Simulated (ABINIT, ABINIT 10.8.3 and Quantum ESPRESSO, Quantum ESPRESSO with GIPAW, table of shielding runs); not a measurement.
# Li2O in space group Fm-3m: GIPAW and the converse approach side by side

How well do two plane-wave methods agree on the shieldings of Li2O in space group Fm-3m?

Program: ABINIT 10.8.3 and Quantum ESPRESSO with GIPAW. Level of theory: DFT, plane-wave PAW; levels as the steps name them. Results are calculated unless marked as measured.

Most raw output is cut from this account.

## Step 1: The starting structure

The structure is cubic, space group Fm-3m (No. 225). The conventional cell has a = 4.610 Å, b = 4.610 Å, c = 4.610 Å, α = 90.00°, β = 90.00°, γ = 90.00°. O has 8 Li at 2.00 Å nearest. Nearest to Li lie 4 O at 2.00 Å. Farther neighbours and most contacts between anions are not listed.

## Step 2: GIPAW: ground state

GIPAW goes first: it uses the crystal's symmetry and gives all sites in one run.

A patched development version of Quantum ESPRESSO; PAW files made with ld1.x from the pslibrary 1.0.0 recipes.

Input file scf.in:

```
&control
  calculation = 'scf'
  prefix = 'x'
  outdir = './tmp/'
  pseudo_dir = './'
/
&system
  ibrav = 0
  nat = 3
  ntyp = 2
  ecutwfc = 55
  ecutrho = 330
  nbnd = 8
/
&electrons
  conv_thr = 1.0d-10
  mixing_beta = 0.7
  electron_maxstep = 100
/
ATOMIC_SPECIES
  O 15.999 O.pbe-n-kjpaw_psl.1.0.0-gipaw.UPF
  Li 6.940 Li.pbe-sl-kjpaw_psl.1.0.0-gipaw.UPF
CELL_PARAMETERS angstrom
  0.00000000 2.30500000 2.30500000
  2.30500000 0.00000000 2.30500000
  2.30500000 2.30500000 0.00000000
ATOMIC_POSITIONS crystal
  O 0.00000000 0.00000000 0.00000000
  Li 0.75000000 0.75000000 0.75000000
  Li 0.25000000 0.25000000 0.25000000
K_POINTS automatic
  10 10 10 0 0 0
```

The run is started by

```sh
$ mpirun -np 4 pw.x -nk 4 -in scf.in > scf.out
```

Elapsed: 7.5 s, on 4 MPI ranks of Arm Neoverse V2, shared host; peak memory 0.25 GiB; 30 s of CPU time.

## Step 3: GIPAW: response

Input file nmr.in:

```
&inputgipaw
  job = 'nmr'
  prefix = 'x'
  tmp_dir = './tmp/'
  restart_mode = 'from_scratch'
  verbosity = 'low'
  q_gipaw = 0.01
  spline_ps = .true.
  conv_threshold = 1.0d-14
  use_nmr_macroscopic_shape = .false.
  pawproj(1) = .true.
  pawproj(2) = .true.
/
```

The run is started by

```sh
$ mpirun -np 4 gipaw.x -in nmr.in > nmr.out
```

The job ended after 61 s (4 MPI ranks; peak memory 0.19 GiB; 4 min of CPU time).

## Step 4: Converse method: dipole on O1; PBE, zora 0, 22 Ha, 5×5×5 (4 shifts)

A nuclear dipole of one atomic unit is put on one atom. The ground state with the dipole is followed by the k-derivatives of the wave functions, and the induced orbital moment, with its sign turned, is the shielding tensor applied to the dipole's direction; the site's symmetry gives the rest. The dipole breaks time reversal, so the whole zone is sampled. JTH 2.0 datasets hold the cores' Lamb term.

Input file run.abi:

```
ndtset 2
acell 3*1.0 Angstrom
rprim
  0.00000000 2.30500000 2.30500000
  2.30500000 0.00000000 2.30500000
  2.30500000 2.30500000 0.00000000
natom 3
ntypat 2
znucl 8 3
typat 1 2 2
xred
  0.00000000 0.00000000 0.00000000
  0.75000000 0.75000000 0.75000000
  0.25000000 0.25000000 0.25000000
pseudos "O_PBE_JTH.xml, Li_PBE_JTH.xml"
ecut 22
pawecutdg 44
pawovlp -1
kptopt 3
ngkpt 5 5 5
nshiftk 4
shiftk 0.5 0.5 0.5  0.5 0 0  0 0.5 0  0 0 0.5
nband 6
occopt 1
nsym 1
symmorphi 0
istwfk *1
chkprim 0
chksymbreak 0
chksymtnons 0
optforces 0
optstress 0
pawcpxocc 2
usexcnhat 0
paral_atom 0
paral_kgb 0
prtden 0
prteig 0
prtebands 0
prtgsr 0
natnd 1
iatnd 1
atndlist 1 0 0
tolvrs1 1d-14
nstep1 50
rfddk2 1
rfdir2 1 1 1
iscf2 -3
getwfk2 -1
orbmag2 2
tolwfr2 1d-18
nstep2 30
prtwf2 0
```

The run is started by

```sh
$ abinit run.abi > log
```

Along the dipole the shielding is 205.4 ppm. The Chern vector, which should vanish, has length 1.2e-08.

## Step 5: Converse method: dipole on O1; PBE, zora 0, 22 Ha, 4×4×4 (4 shifts)

Against the first converse run the mesh is changed, to see how fast the orbital moment converges.

Changes to run.abi since step 4:

```diff
@@ -19,3 +19,3 @@
 kptopt 3
-ngkpt 5 5 5
+ngkpt 4 4 4
 nshiftk 4
```

The run is started by

```sh
$ abinit run.abi > log
```

Along the dipole the shielding is 205.7 ppm. The Chern vector, which should vanish, has length 3.2e-08.

## Step 6: Converse method: dipole on O1; PBE, zora 0, 22 Ha, 3×3×3 (4 shifts)

Changes to run.abi since step 5:

```diff
@@ -19,3 +19,3 @@
 kptopt 3
-ngkpt 4 4 4
+ngkpt 3 3 3
 nshiftk 4
```

The run is started by

```sh
$ abinit run.abi > log
```

Along the dipole the shielding is 208.7 ppm. The Chern vector, which should vanish, has length 2.3e-07.

## Step 7: Cost against result

The runs with the dipole on the other atom differ from those above in iatnd alone.

```
                               level  dipole on  shielding along it (ppm)  Chern vector
PBE, zora 0, 22 Ha, 5×5×5 (4 shifts)         O1                     205.4       1.2e-08
PBE, zora 0, 22 Ha, 5×5×5 (4 shifts)        Li2                      78.1       1.9e-09
PBE, zora 0, 22 Ha, 4×4×4 (4 shifts)         O1                     205.7       3.2e-08
PBE, zora 0, 22 Ha, 4×4×4 (4 shifts)        Li2                      78.1       2.1e-09
PBE, zora 0, 22 Ha, 3×3×3 (4 shifts)         O1                     208.7       2.3e-07
PBE, zora 0, 22 Ha, 3×3×3 (4 shifts)        Li2                      78.1       4.5e-09
```

Isotropic shieldings in ppm, all without the macroscopic shape term. Core time is summed over the runs of a row, on shared hosts.

```
                         method  functional  relativity  cutoff             mesh  core time   σ O1  σ Li2
                          GIPAW         PBE      scalar   55 Ry         10×10×10    4.5 min  204.6   77.6
                       converse         PBE      zora 0   22 Ha  5×5×5, 4 shifts          –  205.4   78.1
                       converse         PBE      zora 0   22 Ha  4×4×4, 4 shifts          –  205.7   78.1
converse (the coarsest setting)         PBE      zora 0   22 Ha  3×3×3, 4 shifts          –  208.7   78.1
```

## Step 8: Results

| Item | Value |
| --- | --- |
| σ_iso of 17O (O1), GIPAW | 204.6 ppm |
| σ_iso of 17O (O1), converse, zora 0 | 205.4 ppm |
| σ_iso of 7Li (Li2), GIPAW | 77.6 ppm |
| σ_iso of 7Li (Li2), converse, zora 0 | 78.1 ppm |

**Reading.** Without spin-orbit coupling the converse values lie +0.8 ppm (O1) and +0.5 ppm (Li2) from GIPAW's. From mesh 4×4×4, 4 shifts to 5×5×5, 4 shifts the converse values move by -0.3 ppm (O1) and +0.0 ppm (Li2). GIPAW's log counts at most 1 level as not converged, no more than its empty bands; which ones isn't printed. This build of gipaw.x prints that it isn't audited and that its numbers are no references by themselves. GIPAW's mesh and the cutoffs were not varied. Atoms are fixed at the given structure, with no thermal motion. The shape term of a sphere, left out, would add about 6 ppm to every shielding, by GIPAW's valence susceptibility.

[Logs are printed without paths, hosts, clocks, repeated set-up lines and the standing remarks that a program may print on its own settings, such as how far it seeks lower states.]

[Hosts, paths, dates, database ids (printed as entryN), source tags and the programs' standing remarks are cut or masked in the printed files.]

[This study's Quantum ESPRESSO runs used a patched development version (8.0dev).]
